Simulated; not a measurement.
**LiF (Fm-3m):V_F, thermodynamic levels from a 54-atom cell**

Aim: at which Fermi levels does V_F in LiF (Fm-3m) change its charge? The model is a cell of 54 host atoms with 1 F taken out.

Main program and level: unnamed code; place-levels on PBEsol runs: charge-transition levels and formation energies with image-charge correction and potential alignment at the atomic sites; PAW set soft_1.

## 1. The structure

The cell holds 53 atoms: 27 Li and 26 F. Its edges and angles: a = 8.499 Å, b = 8.499 Å, c = 8.499 Å, α = 60.0°, β = 60.0°, γ = 60.0°. It derives from LiF (space group Fm-3m). Nearest the centre at fractional (0.500, 0.500, 0.500): Li28 at 2.00 Å, Li32 at 2.00 Å, Li44 at 2.00 Å, Li34 at 2.00 Å, Li50 at 2.00 Å, Li46 at 2.00 Å, F12 at 2.83 Å, F16 at 2.83 Å.

Coordinates:

```xyz
53
Lattice="0.0000 6.0099 6.0099 6.0099 0.0000 6.0099 6.0099 6.0099 0.0000" Properties=species:S:1:pos:R:3 pbc="T T T"
Li    0.0000    0.0000    0.0000
F     2.0033    2.0033    2.0033
Li    2.0033    2.0033    0.0000
F     4.0066    4.0066    2.0033
Li    4.0066    4.0066    0.0000
F     6.0099    6.0099    2.0033
Li    2.0033    0.0000    2.0033
F     4.0066    2.0033    4.0066
Li    4.0066    2.0033    2.0033
F     6.0099    4.0066    4.0066
Li    6.0099    4.0066    2.0033
F     8.0132    6.0099    4.0066
Li    4.0066    0.0000    4.0066
F     6.0099    2.0033    6.0099
Li    6.0099    2.0033    4.0066
F     8.0132    4.0066    6.0099
Li    8.0132    4.0066    4.0066
F    10.0165    6.0099    6.0099
Li    0.0000    2.0033    2.0033
F     2.0033    4.0066    4.0066
Li    2.0033    4.0066    2.0033
F     4.0066    6.0099    4.0066
Li    4.0066    6.0099    2.0033
F     6.0099    8.0132    4.0066
Li    2.0033    2.0033    4.0066
F     4.0066    4.0066    6.0099
Li    4.0066    4.0066    4.0066
Li    6.0099    6.0099    4.0066
F     8.0132    8.0132    6.0099
Li    4.0066    2.0033    6.0099
F     6.0099    4.0066    8.0132
Li    6.0099    4.0066    6.0099
F     8.0132    6.0099    8.0132
Li    8.0132    6.0099    6.0099
F    10.0165    8.0132    8.0132
Li    0.0000    4.0066    4.0066
F     2.0033    6.0099    6.0099
Li    2.0033    6.0099    4.0066
F     4.0066    8.0132    6.0099
Li    4.0066    8.0132    4.0066
F     6.0099   10.0165    6.0099
Li    2.0033    4.0066    6.0099
F     4.0066    6.0099    8.0132
Li    4.0066    6.0099    6.0099
F     6.0099    8.0132    8.0132
Li    6.0099    8.0132    6.0099
F     8.0132   10.0165    8.0132
Li    4.0066    4.0066    8.0132
F     6.0099    6.0099   10.0165
Li    6.0099    6.0099    8.0132
F     8.0132    8.0132   10.0165
Li    8.0132    8.0132    8.0132
F    10.0165   10.0165   10.0165
```

Known beforehand: the electronic dielectric constant, 2.09, and the static one, 9.46, from a response run on this crystal (DFPT, PBEsol) at that run's own cell.

The cell's shortest repeat is 8.5 Å.

## 2. The runs of each charge state

A transition level is the Fermi level at which two charge states cost the same, so each charge needs its own total energy, at its own relaxed structure.

Each atom starts 0.05 Å or so off its site in a random direction: a symmetric start keeps its symmetry, and would miss off-centre moves and Jahn–Teller distortions. Forces are taken at one point at (¼, ¼, ¼). The cell holds 1 electron more than the neutral one, with a uniform background that keeps it neutral on the whole.

The sampling was tested on the host first: at the k-points planned (1x1x1 shifted 0.25 0.25 0.25) its energy lies 0.006 eV an atom from the dense-mesh value, under the bound of 0.02 eV set for this test; that bounds the host's error, not the defect's.

One state's input; the others differ in charge, spin, start and seed, and in occupations where the table says so.

qm1.relax/input.yaml

```yaml
crystal:
  lattice:
    - [0.0, 2.00329385, 2.00329385]
    - [2.00329385, 0.0, 2.00329385]
    - [2.00329385, 2.00329385, 0.0]
  atoms:
    - { symbol: Li, position: [0.0, 0.0, 0.0] }
    - { symbol: F, position: [0.5, 0.5, 0.5] }
  supercell: [3, 3, 3]
  defects: [{ vacancy: 27 }]
total_charge: -1
basis:
  ecutwfc: 420
  xc_grid: 2
hamiltonian:
  xc: pbesol
  pseudopotentials: { kind: paw, paw: { folder: soft_1 }, xc_functional: pbe }
kpoints:
  mp_grid: { grid: [1, 1, 1], shift: [0.25, 0.25, 0.25] }
scf:
  occupations: { method: fixed }
  max_iter: 80
output:
  forces: true
  charged_corrections: { epsilon: 2.09, static_epsilon: 9.46 }
relax:
  f_tol: 0.02
  max_steps: 80
  random_displacement: { amplitude: 0.05, seed: 1402 }
checkpoint:
  write: "../qm1.relax.run"
  compress: false
  write_wavefunctions: true
  write_every: 100000
```

Command:

```sh
dft run input.yaml --threads 4 --pin off --max-ram 7536MiB --backend cpu --events-out ev --progress --plain --runs-dir out
```

Defect states can disperse in a cell of this size, so the energy is taken again at a 2×2×2 shifted mesh, on the relaxed structure.

The run of this state that the levels use, under PBEsol:

qm1.point/input.yaml

```yaml
crystal:
  checkpoint: "../qm1.relax.run"
  host: checkpoint
total_charge: -1
basis:
  ecutwfc: 420
  xc_grid: 2
hamiltonian:
  xc: pbesol
  pseudopotentials: { kind: paw, paw: { folder: soft_1 }, xc_functional: pbe }
kpoints:
  mp_grid: { grid: [2, 2, 2], shift: [0.5, 0.5, 0.5] }
scf:
  occupations: { method: fermi_dirac, width: 0.01 }
  max_iter: 80
output:
  forces: true
  eigenvalues: true
  charged_corrections:
    epsilon: 2.09
    static_epsilon: 9.46
    defect_position: [0.5, 0.5, 0.5]
  eigenstates: { localisation: true }
  populations: true
  band_densities: [{ bands: [v1, v1] }, { bands: [c1, c1] }]
  write_density: true
  write_potential: true
  volumetric_format: npy
checkpoint:
  read: "../qm1.relax.run"
  write: "../qm1.point.run"
  compress: false
  write_wavefunctions: false
  write_every: 100000
```

Relaxations under PBEsol at one point at (¼, ¼, ¼); times on 4 threads of Arm Neoverse V1, shared host:

| charge | moment (μB) | occupations | outcome | steps | largest displacement against the far atoms (Å) | time |
| --- | --- | --- | --- | --- | --- | --- |
| −1 | 0 | fixed | converged | 5 | 0.08 | 17 s |
| 0 | 1 | fixed | converged | 4 | 0.05 | 30 s |
| +1 | 0 | fixed | converged | 4 | 0.20 | 15 s |

Single points under PBEsol at a 2×2×2 shifted mesh; times on 4 threads of Arm Neoverse V1, shared host:

| charge | moment (μB) | occupations | outcome | time |
| --- | --- | --- | --- | --- |
| −1 | 0 | fermi-dirac | converged | 31 s |
| 0 | 1 | fermi-dirac | converged | 70 s |
| +1 | 0 | fermi-dirac | converged | 31 s |

Distances (Å) from the ideal centre to the nearest atoms after relaxation with PBEsol:

| charge | moment (μB) | 1. | 2. | 3. | 4. | 5. | 6. |
| --- | --- | --- | --- | --- | --- | --- | --- |
| −1 | 0 | Li 1.92 | Li 1.92 | Li 1.92 | Li 1.92 | Li 1.93 | Li 1.93 |
| 0 | 1 | Li 2.04 | Li 2.05 | Li 2.05 | Li 2.05 | Li 2.05 | Li 2.05 |
| +1 | 0 | Li 2.20 | Li 2.20 | Li 2.20 | Li 2.20 | Li 2.21 | Li 2.21 |

## 3. place-levels, PBEsol

A charged cell interacts with its images and the background, and its potential has another zero than the host's. place-levels removes the first by a point-charge model, screened by the static dielectric constant since the ions have relaxed around the charge, and the second by comparing potentials at atoms far from the defect.

The host is a run of the defect-free crystal in the same cutoffs, grids and k-points, so that basis and sampling errors cancel in part in the differences. The host is run in a cell of 2 atoms on a matching mesh. Its band edges are searched through the zone by a band path, so the gap is smaller than, or equal to, that on the mesh. Chemical potentials are energies per atom of F (F2 molecule), run with the same functional and cutoff.

levels.point.yaml

```yaml
host:
  run: host.point.run
states: [qm1.point.run, q0_M1.point.run, qp1.point.run]
geometry_from:
  qm1.point.run: qm1.relax.run
  q0_M1.point.run: q0_M1.relax.run
  qp1.point.run: qp1.relax.run
chemical_potentials:
  F:
    energy: -797.650638
    dataset: "<sha256 of the dataset>"
epsilon: 2.09
static_epsilon: 9.46
vertical:
  - { from: qm1.point.run, to: qm1.point_neutral.run }
  - { from: qp1.point.run, to: qp1.point_neutral.run }
```

Command:

```sh
dft place-levels levels.point.yaml -- --threads 4 --pin off --max-ram 7536MiB
```

Numbers of over 12 decimals in the logs are rounded to 6 here.

What it wrote:

```text
[... repeated set-up lines and file paths are left out, and long positions are rounded to six places ...]
(+1/0) 6.043 eV above the valence edge, 3.014 eV under the conduction edge
(0/-1) 7.510 eV above the valence edge, 1.548 eV under the conduction edge
formation energy of charge +1: +0.958 eV with the Fermi level at the valence edge
formation energy of charge 0: +7.002 eV with the Fermi level at the valence edge
formation energy of charge -1: +14.511 eV with the Fermi level at the valence edge
vertical -1 to 0: no energy, since no alignment is typed
  the change from vertical[0].from (qm1.point.run) to vertical[0].to (qm1.point_neutral.run): by its potential at epsilon 2.09 it stands at 0.500 0.500 0.500, with an rms radius of about 1.2 Å (0.7 0.7 0.7 Å across the planes of the cell's vectors); [...]
vertical +1 to 0: no energy, since no alignment is typed
  the change from vertical[1].from (qp1.point.run) to vertical[1].to (qp1.point_neutral.run): by its potential at epsilon 2.09 it stands at 0.500 0.499 0.501, with an rms radius of about 1.2 Å (0.7 0.7 0.7 Å across the planes of the cell's vectors); [...]
  edges by pbesol, gap 9.057 eV; the host is sampled to repeats of 17.00 Å
  the defect's cells are sampled to repeats of 17.00 Å, like sampling
  charge +1: -26379.5417 eV with its correction of +0.112 eV, at epsilon 9.46, aligned at sites: -0.1780 eV, mean over 21 atomic sites at or beyond 4.25 Å from the defect at [0.5000, 0.5000, 0.5000], with +0.000000 for the charge's moments and without [...]
  charge 0: +0.000 eV for its dipole among its images, +0.000 omitted
  charge -1: -26363.9954 eV with its correction of +0.501 eV, at epsilon 9.46, aligned at sites: -0.2105 eV, mean over 21 atomic sites at or beyond 4.25 Å from the defect at [0.5000, 0.5000, 0.5000], with +0.000000 for the charge's moments and without [...]
  of states[2] (qp1.point.run): its alignment with the host at atomic sites is doubtful: the cell is too small to show whether the defect's potential has decayed: take a larger one
  of states[1] (q0_M1.point.run): its alignment with the host at atomic sites is doubtful: the cell is too small to show whether the defect's potential has decayed: take a larger one
  of states[0] (qm1.point.run): its alignment with the host at atomic sites is doubtful: the cell is too small to show whether the defect's potential has decayed: take a larger one
```

Run time: 0.32 s. Hardware: 4 threads of Arm Neoverse V1, shared host.

Under PBEsol the gap is 9.06 eV, (+1/0) 6.04, (0/−1) 7.51 eV.

Levels between the charges placed, in eV above the valence top:

|  | gap (eV) | (+1/0) | (0/−1) |
| --- | --- | --- | --- |
| PBEsol | 9.06 | 6.04 | 7.51 |

Corrections by state:

| charge | moment (μB) | image terms and alignment (eV) | band filling (eV) | ε used | over the lowest of its charge, as the program ranks them, band filling apart (eV) |
| --- | --- | --- | --- | --- | --- |
| +1 | 0.0 | 0.112 | - | 9.46 | 0.000 |
| 0 | 1.0 | 0.000 | - | - | 0.000 |
| −1 | 0.0 | 0.501 | - | 9.46 | 0.000 |

The charged structures listed were also run neutral, and place-levels reads from each pair, by the potential or the spins, how wide the charge is by which they differ; that can be the carrier of either run.

| charge | rms radius (Å) | spread where it is widest against the cell (Å) | wide from (Å) | reading |
| --- | --- | --- | --- | --- |
| +1 | 1.2 | 0.68 | 1.20 | narrow |
| −1 | 1.2 | 0.68 | 1.20 | narrow |

The neutral runs of these pairs need not share the spin of the lowest neutral state, and very wide values only mean spread over the cell.

From the program's caveats on the states, each cut to its opening words:

- charge +1, 0 (1 μB), −1: its alignment with the host at atomic sites is doubtful: the cell is too small to show whether the defect's potential has decayed: take a larger one

The host's formation energy from the elements is -2.957 eV per atom; it sets how far the chemical potentials can move.

Limit set by the element alone; other compounds of these elements are not counted. Chemical potentials from the elements' reference states: F 0.00 eV, Li -5.91 eV. Formation energies (F-rich), with the Fermi level at the valence top and at the conduction bottom (gap 9.06 eV):

| charge | at valence top (eV) | at conduction bottom (eV) | correction included (eV) |
| --- | --- | --- | --- |
| +1 | 0.96 | 10.02 | 0.11 |
| 0 | 7.00 | 7.00 | 0.00 |
| −1 | 14.51 | 5.45 | 0.50 |

```csv
Fermi level (eV),lowest formation energy (eV)
0.00,0.96
0.82,1.78
1.65,2.60
2.47,3.43
3.29,4.25
4.11,5.07
4.94,5.90
5.77,6.72
6.59,7.00
7.41,7.00
8.23,6.28
9.06,5.45
```

Limit set by the element alone; other compounds of these elements are not counted. Chemical potentials from the elements' reference states: Li 0.00 eV, F -5.91 eV. Formation energy by charge state (Li-rich; gap 9.06 eV):

| charge | at valence top (eV) | at conduction bottom (eV) | correction included (eV) |
| --- | --- | --- | --- |
| +1 | -4.96 | 4.10 | 0.11 |
| 0 | 1.09 | 1.09 | 0.00 |
| −1 | 8.60 | -0.46 | 0.50 |

Fermi level (eV), lowest formation energy (eV) and a bar from the least value:
```
     0.00      -4.96 
     0.82      -4.13 ####
     1.65      -3.31 ########
     2.47      -2.49 ############
     3.29      -1.66 ################
     4.11      -0.84 ####################
     4.94      -0.01 #########################
     5.77       0.81 #############################
     6.59       1.09 ##############################
     7.41       1.09 ##############################
     8.23       0.36 ##########################
     9.06      -0.46 ######################
```

## 4. The same at the relaxations' own k-points

The relaxations' own energies give the levels at their sampling, for comparison.

levels.relax_mesh.yaml

```yaml
host:
  run: host.relax.run
states: [qm1.relax.run, q0_M1.relax.run, qp1.relax.run]
chemical_potentials:
  F:
    energy: -797.650638
    dataset: "<sha256 of the dataset>"
```

Command:

```sh
dft place-levels levels.relax_mesh.yaml -- --threads 4 --pin off --max-ram 7536MiB
```

What it wrote:

```text
(+1/0) 5.957 eV above the valence edge, 3.092 eV under the conduction edge
(0/-1) 7.400 eV above the valence edge, 1.649 eV under the conduction edge
formation energy of charge +1: +0.948 eV with the Fermi level at the valence edge
formation energy of charge 0: +6.904 eV with the Fermi level at the valence edge
formation energy of charge -1: +14.304 eV with the Fermi level at the valence edge
  edges by pbesol, gap 9.049 eV; the host is sampled to repeats of 8.50 Å
[... the lines on each state left out ...]
```

Run time: 0.11 s. Hardware: 4 threads.

Levels between neighbouring charges, in eV above the valence top:

|  | gap (eV) | (+1/0) | (0/−1) |
| --- | --- | --- | --- |
| one point at (¼, ¼, ¼) | 9.05 | 5.96 | 7.40 |
| a 2×2×2 shifted mesh | 9.06 | 6.04 | 7.51 |

Going from one point at (¼, ¼, ¼) to a 2×2×2 shifted mesh moves the levels that carry no band-filling term by up to 0.11 eV and formation energies against the elements by up to 0.21 eV.

## 5. Placing the levels, r2SCAN

r2SCAN on the same structure is run to see how far the result rests on the functional, though not on the errors that semilocal functionals share; the sampling changes too, to one point at (¼, ¼, ¼), so differences hold both changes.

qm1.r2scan/input.yaml

```yaml
crystal:
  checkpoint: "../qm1.relax.run"
  host: checkpoint
total_charge: -1
basis:
  ecutwfc: 500
  xc_grid: 2
hamiltonian:
  xc: r2scan
  pseudopotentials: { kind: paw, paw: { folder: soft_1 } }
kpoints:
  mp_grid: { grid: [1, 1, 1], shift: [0.25, 0.25, 0.25] }
scf:
  occupations: { method: fermi_dirac, width: 0.01 }
  max_iter: 80
output:
  forces: true
  eigenvalues: true
  charged_corrections:
    epsilon: 2.09
    static_epsilon: 9.46
    defect_position: [0.5, 0.5, 0.5]
checkpoint:
  write: "../qm1.r2scan.run"
  compress: false
  write_wavefunctions: false
  write_every: 100000
```

It took 12 s on 4 threads; peak memory 0.98 GiB; 44 s of CPU time.

levels.r2scan.yaml

```yaml
host:
  run: host.r2scan.run
  levels_from: { run: edges.r2scan.run }
states: [qm1.r2scan.run, q0_M1.r2scan.run, qp1.r2scan.run]
geometry_from:
  qm1.r2scan.run: qm1.relax.run
  q0_M1.r2scan.run: q0_M1.relax.run
  qp1.r2scan.run: qp1.relax.run
chemical_potentials:
  F:
    energy: -806.862156
    dataset: "<sha256 of the dataset>"
```

Command:

```sh
dft place-levels levels.r2scan.yaml -- --threads 4 --pin off --max-ram 7536MiB
```

What it wrote:

```text
(+1/0) 6.480 eV above the valence edge, 3.738 eV under the conduction edge
(0/-1) 8.201 eV above the valence edge, 2.017 eV under the conduction edge
formation energy of charge +1: +0.919 eV with the Fermi level at the valence edge
formation energy of charge 0: +7.399 eV with the Fermi level at the valence edge
formation energy of charge -1: +15.600 eV with the Fermi level at the valence edge
  edges by r2scan of host.levels_from (edges.r2scan.run), its mesh sampled to repeats of 34.00 Å (the valence edge +0.005 eV and the conduction edge -0.218 eV from those of the host's own run), gap 10.218 eV; the host is sampled to repeats of 8.50 Å
[... the lines on each state left out ...]
```

The job ended after 0.22 s (4 threads).

Under r2SCAN the gap is 10.22 eV, (+1/0) 6.48, (0/−1) 8.20 eV.

## 6. Side by side

Levels between neighbouring charges, in eV above each run's own valence top:

|  | gap (eV) | (+1/0) | (0/−1) | CPU time a state at this stage (restarts are quicker than cold starts) |
| --- | --- | --- | --- | --- |
| PBEsol, 2×2×2 shifted mesh | 9.06 | 6.04 | 7.51 | 2.8 min |
| r2SCAN on PBEsol structures, (¼, ¼, ¼) | 10.22 | 6.48 | 8.20 | 77 s |

## 7. Summary of results

```
gap of the host                                                          : 9.06 eV (PBEsol)
level (plus 1/0)                                                         : 6.04 eV above the valence top
level (0/minus 1)                                                        : 7.51 eV above the valence top
lowest of the charges placed, just above the valence top (0.02 eV)       : +1
lowest of the charges placed, just below the conduction bottom (0.02 eV) : −1
lowest formation energy at mid-gap of the charges run, F-rich            : 5.49 eV
lowest formation energy at mid-gap of the charges run, Li-rich           : -0.43 eV
```

In words: Of the charges placed (−1, 0 and +1), the lowest changes at 6.04 eV (+1/0) and 7.51 eV (0/−1) above the valence top, in a gap of 9.06 eV. Charges above +1 and below −1 were not placed, so these runs say nothing of levels that involve them. States placed: +1 at 0 μB; 0 at 1 μB; −1 at 0 μB. Other spin states or structures, where not listed, weren't placed. Going from one point at (¼, ¼, ¼) to a 2×2×2 shifted mesh moves the levels that carry no band-filling term by up to 0.11 eV and formation energies against the elements by up to 0.21 eV. The program doubts the alignment of potentials for at least one state, a sign that the cell is small. Limits: the images are only 8.5 Å apart; PBEsol makes the gap too small and tends to spread out bound carriers; where a gas molecule sets a chemical potential or the host's formation energy, its binding is uncorrected.

[Logs are printed without paths, hosts, clocks, repeated set-up lines and the standing remarks that a program may print on its own settings, such as how far it seeks lower states.]

[Hosts, paths, dates, database ids (printed as entryN), source tags and the programs' standing remarks are cut or masked in the printed files.]

[Where a table of states has a column of steps, it counts the stored structures, which are thinned; the runs took as many ionic steps or more.]

[A defect's name tells the site on which it was built; relaxed atoms can leave that site.]

[For some hosts the program warned that the k-mesh of the response run may be too coarse for force constants and the static dielectric constant; such warnings are not shown here.]
